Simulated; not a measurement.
## Polarisability and absorbance of two-dimensional MgSe (model structure)

Wanted: the polarisability per area and the absorbance of a MgSe (model structure) sheet. The structure is a model built here, which may or may not match a known phase.

Main program and level: unnamed code; DFT, PBE, plane-wave PAW, default files, scalar-relativistic, independent-particle optical response without local fields.

Most raw output is cut from this account.

## (1) Set-up

The cell holds 4 atoms: 2 Se and 2 Mg. Cell: a = 4.398 Å, b = 4.398 Å, c = 30.203 Å, α = 90.0°, β = 90.0°, γ = 90.0°. All Zn replaced by Mg in a single layer of ZnSe. Vacuum lies along c. The height across the vacuum is the one that the program set for its solve, not the one typed.

## (2) Relaxation

Spectra hang on bond lengths, so the cell is first brought to its minimum.

This step: DFT, PBE, plane-wave PAW, default files, scalar-relativistic, relaxation.

The input, input.yaml:

```yaml
crystal:
  lattice:
    - [4.39795698, 0.0, 0.0]
    - [0.0, 4.39795698, 0.0]
    - [0.0, 0.0, 18.9900116]
  atoms:
    - { symbol: Se, position: [0.0, 0.0, 0.41571124] }
    - { symbol: Se, position: [0.5, 0.5, 0.58428876] }
    - { symbol: Mg, position: [0.0, 0.5, 0.5] }
    - { symbol: Mg, position: [0.5, 0.0, 0.5] }
  periodic: [true, true, false]
kpoints:
  mp_grid: { grid: [6, 6, 1] }
scf:
  occupations: { method: fermi_dirac, width: 0.05 }
hamiltonian:
  xc: pbe
  pseudopotentials: { kind: paw }
output:
  forces: true
  stress: true
relax:
  f_tol: 0.02
  max_steps: 50
  cell: {}
```

Launch:

```sh
dft run input.yaml --threads 4 --pin off --max-ram 8192MiB --backend cpu --events-out ev --progress --plain --runs-dir out
```

Run time: 15 s. Hardware: 4 threads of Intel Xeon Platinum 8488C (Sapphire Rapids), shared host; peak memory 1.1 GiB.

With the open boundary the program solves in a cell lengthened to 30.2 Å along the normal; volumes below are of that cell.

Step by step:

```tsv
step	energy less that of the first step (eV)	largest force component (eV/Å)	volume (Å³)
1	0.0000	1.2432	584.18
2	-0.2633	0.0937	585.46
3	-0.2859	0.0308	598.81
4	-0.2976	0.0144	617.27
5*	-0.2978	0.0144	617.27
```

Relaxation steps marked * repeat the geometry before them on a plane-wave basis chosen anew for their cell, so energy and pressure can jump there.

Forces are held to the 16 operations that the run works with; a distortion that breaks them can't arise in this run.

```tsv
cell as run	before	after	change
a (Å)	4.398	4.521	+2.8 %
b (Å)	4.398	4.521	+2.8 %
```

The atoms that moved most (Å, along periodic axes as changes of fractional coordinates times the final cell, across vacuum about the mean position):

```tsv
atom	dx	dy	dz	length
Se1	0.000	0.000	0.274	0.274
Se2	0.000	0.000	-0.274	0.274
```

The relaxed structure:

```xyz
4
Lattice="4.5208 0.0000 0.0000 0.0000 4.5208 0.0000 0.0000 0.0000 30.2026" Properties=species:S:1:pos:R:3
Se    0.0000    0.0000    8.1685
Se    2.2604    2.2604   10.8215
Mg    0.0000    2.2604    9.4950
Mg    2.2604    0.0000    9.4950
```

The relaxation ends with a largest force component of 0.014 eV/Å.

## (3) Ground state and bands

The self-consistent density comes first; it also tells whether there is a gap, which decides the occupations and the need for a Drude term.

This step: DFT, PBE, plane-wave PAW, default files, scalar-relativistic, ground state.

The cell differs from the one that the last finished run ended in (c 30.203 → 17.650 Å).

The input, input.yaml:

```yaml
crystal:
  lattice:
    - [4.5207997666, 0.0, 0.0]
    - [0.0, 4.5207997666, 0.0]
    - [0.0, 0.0, 17.65]
  atoms:
    - { symbol: Se, position: [0.0, 0.0, 0.4248437675] }
    - { symbol: Se, position: [0.5, 0.5, 0.5751562325] }
    - { symbol: Mg, position: [0.0, 0.5, 0.5] }
    - { symbol: Mg, position: [0.5, 0.0, 0.5] }
kpoints:
  mp_grid: { grid: [6, 6, 1] }
  band_path:
    path: [[0.5, 0.5, 0.0], [0.0, 0.0, 0.0], [0.0, 0.5, 0.0], [0.5, 0.5, 0.0]]
    npoints: 20
scf:
  occupations: { method: fermi_dirac, width: 0.05 }
  n_extra_bands: 8
hamiltonian:
  xc: pbe
  pseudopotentials: { kind: paw }
output:
  forces: true
  stress: true
  populations: true
  write_bands: true
```

The job ended after 4 s (4 threads; peak memory 0.94 GiB; 15 s of CPU time).

Read-outs, printed or worked out from the files:

| Property | Result |
| --- | --- |
| free energy | -14790.2344 eV |
| Fermi energy | -1.703 eV |
| gap by band count | 3.394 eV |
| electrons | 52 |
| symmetry operations | 16 |
| gap on the k-mesh | 3.394 eV |
| gap on the path | 3.345 eV |
| least direct gap on the path | 3.622 eV |

There is a gap, 3.34 eV on the path, so no carriers' term is needed. The cell is left with forces up to 0.01 eV/Å after its relaxation.

The electronic bands at the labelled points (eV, zero at the Fermi level; v1 is the highest filled band, c1 the lowest empty one):

```tsv
point	v4	v3	v2	v1	c1	c2	c3	c4
M	-2.77	-2.77	-2.63	-2.63	2.85	2.85	4.55	4.55
halfway	-3.52	-2.41	-2.40	-1.73	3.17	3.67	4.08	4.17
Γ	-3.24	-2.11	-1.99	-1.99	1.63	2.31	2.38	4.43
halfway	-3.02	-2.25	-2.11	-1.84	2.40	2.51	3.87	4.53
X	-2.52	-2.52	-1.99	-1.99	2.69	2.69	4.72	4.72
halfway	-2.98	-2.98	-2.11	-2.11	3.29	3.29	4.13	4.13
M	-2.77	-2.77	-2.63	-2.63	2.85	2.85	4.55	4.55
```

## (4) Spectrum

With the density converged, the vertical transitions are summed over the zone.

This step: DFT, PBE, plane-wave PAW, default files, scalar-relativistic, independent-particle optical response without local fields.

input.yaml, the sections that differ from step 3:

```yaml
kpoints:
  mp_grid: { grid: [6, 6, 1] }
scf:
  occupations: { method: fixed }
output:
  optics:
    e_range: [0, 12]
    de: 0.05
    sigma: 0.1
    nscf_kmesh: { grid: [10, 10, 1] }
    bands: { spectra_wanted_up_to: 12 }
# crystal, hamiltonian: as in step 3
```

Wall time 19 s (4 threads); peak memory 1.4 GiB.

Read-outs, printed or worked out from the files:

- static polarisability along x: 1.777 Å
- onset (0.5 % absorbance, or the direct gap if higher): 3.622 eV
- strongest absorbance peak: 5.555 eV
- peak absorbance: 21.07 %
- least direct gap on the mesh: 3.622 eV
- bands summed: 69
- spectra valid up to: 16.49 eV
- program's estimate of the k-sum error in Im epsilon: 0.05 %
- electrons in the f-sum: 16.01

Absorbance of the free sheet, E ∥ x or y against photon energy; read off at these points:

```tsv
photon energy (eV)	absorbance of the free sheet, E ∥ x or y (%)
3.250	0
3.500	0.111
3.750	2.58
4.000	2.66
4.250	4.05
4.500	5.89
4.750	5.90
5.000	6.93
5.250	16.0
5.500	20.5
5.550	21.1
5.750	14.9
6.000	10.3
6.250	9.87
6.500	13.5
6.750	13.5
6.950	15.4
7.000	15.3
7.250	14.6
7.500	14.8
7.750	11.1
8.000	8.23
8.250	6.83
8.500	4.81
8.750	2.91
9.000	2.59
9.250	2.43
9.500	2.15
9.750	1.86
10.000	2.28
10.250	2.58
10.500	1.94
10.750	2.44
11.000	2.06
11.250	1.79
11.500	2.10
11.750	2.24
12.000	2.04
```

Table of Im polarisability per area, E ∥ x or y by photon energy; read off at these points:

photon energy (eV), Im polarisability per area, E ∥ x or y (Å) and a bar:
```
    3.250       0.00 
    3.500       0.05 
    3.750       1.11 ####
    4.000       1.07 ####
    4.250       1.56 ######
    4.500       2.19 #########
    4.750       2.08 ########
    5.000       2.35 #########
    5.250       5.82 #######################
    5.500       7.47 #############################
    5.550       7.69 ##############################
    5.750       4.81 ###################
    6.000       3.02 ############
    6.250       2.76 ###########
    6.500       3.80 ###############
    6.750       3.65 ##############
    6.950       4.16 ################
    7.000       4.10 ################
    7.250       3.73 ###############
    7.500       3.67 ##############
    7.750       2.55 ##########
    8.000       1.77 #######
    8.250       1.40 #####
    8.500       0.94 ####
    8.750       0.54 ##
    9.000       0.46 ##
    9.250       0.42 ##
    9.500       0.36 #
    9.750       0.31 #
   10.000       0.37 #
   10.250       0.41 ##
   10.500       0.30 #
   10.750       0.37 #
   11.000       0.30 #
   11.250       0.25 #
   11.500       0.29 #
   11.750       0.31 #
   12.000       0.27 #
```

Re polarisability per area, E ∥ x or y against photon energy:

```tsv
photon energy (eV)	Re polarisability per area, E ∥ x or y (Å)
0.0	1.78
0.5	1.79
1.0	1.83
1.5	1.91
2.0	2.03
2.5	2.22
3.0	2.54
3.5	3.41
4.0	3.37
4.5	3.45
5.0	4.35
5.5	1.73
6.0	-0.735
6.5	0.152
7.0	-0.763
7.5	-1.96
8.0	-2.37
8.5	-2.12
9.0	-1.47
9.5	-1.19
10.0	-0.855
10.5	-0.796
11.0	-0.713
11.5	-0.586
12.0	-0.514
```

## (5) Static response with local fields

Perturbation theory gives the static response with local fields and the functional's kernel, and it needs no empty bands.

This step: DFT, PBE, plane-wave PAW, default files, scalar-relativistic, static field response by perturbation theory with local fields.

input.yaml, the sections that differ from step 4:

```yaml
crystal:
  lattice:
    - [4.5207997666, 0.0, 0.0]
    - [0.0, 4.5207997666, 0.0]
    - [0.0, 0.0, 17.65]
  atoms:
    - { symbol: Se, position: [0.0, 0.0, 0.4248437675] }
    - { symbol: Se, position: [0.5, 0.5, 0.5751562325] }
    - { symbol: Mg, position: [0.0, 0.5, 0.5] }
    - { symbol: Mg, position: [0.5, 0.0, 0.5] }
  periodic: [true, true, false]
dielectric: {}
# kpoints, scf, hamiltonian: as in step 4
# output: removed
```

Wall time 38 s (4 threads); peak memory 2.1 GiB; 2.3 min of CPU time.

This step gave:

- static polarisability along x: 1.524 Å

Polarisability per area with local fields (Å):

```
1.52 0.00 0.00
0.00 1.52 0.00
0.00 0.00 0.33
```

Diagonal elements. Born, by row:

```tsv
atom	Z*xx (e)	Z*yy (e)	Z*zz (e)
Se1	-2.073	-2.073	-0.231
Se2	-2.073	-2.073	-0.231
Mg3	2.073	2.073	0.231
Mg4	2.073	2.073	0.231
```

The principal values of the polarisability per area with local fields are 0.33, 1.52 and 1.52 Å.

## (6) Results

```yaml
gap_on_the_path: 3.34 eV
least_direct_gap_on_the_path: 3.62 eV
static_polarisability_along_x: 1.78 Å
onset_0p5_absorbance_or_the_direct_gap_if_higher: 3.62 eV
strongest_absorbance_peak: 5.55 eV
peak_absorbance: 21.1 %
static_polarisability_along_x_static_response_with_local_fields: 1.52 Å
```

What this shows: At this level (PBE, independent particles) the MgSe sheet has a static in-plane polarisability of 1.78 Å (1.52 Å with local fields) and absorbs 0.0 % of green light at normal incidence. The gap is indirect (3.34 eV), so absorption without phonons can begin only at the direct gap of 3.62 eV. Lines 0.1 eV wide carry a tail of absorption under the direct gap, past the threshold already at 3.56 eV. In the base run the highest peak of the absorbance is 21.1 % of normally incident light, at 5.55 eV (E ∥ x, up to 12 eV). With local fields and the functional's kernel the static response is 1.52 against 1.78 for independent particles (-14 %). In the base spectrum excitons and phonon-assisted transitions are missing, and so are local fields; PBE gaps are as a rule too small, which pulls the onset down and the polarisability up. In the base run ε includes the program's bounded estimate of what the bands above those summed add. In the base run the cell is 17.6 Å high, and the in-plane polarisability is (ε − 1) times that height over 4π; a run in another cell uses its own height.

[Logs are printed without paths, hosts, clocks, repeated set-up lines and the standing remarks that a program may print on its own settings, such as how far it seeks lower states.]

[Hosts, paths, dates, database ids (printed as entryN), source tags and the programs' standing remarks are cut or masked in the printed files.]
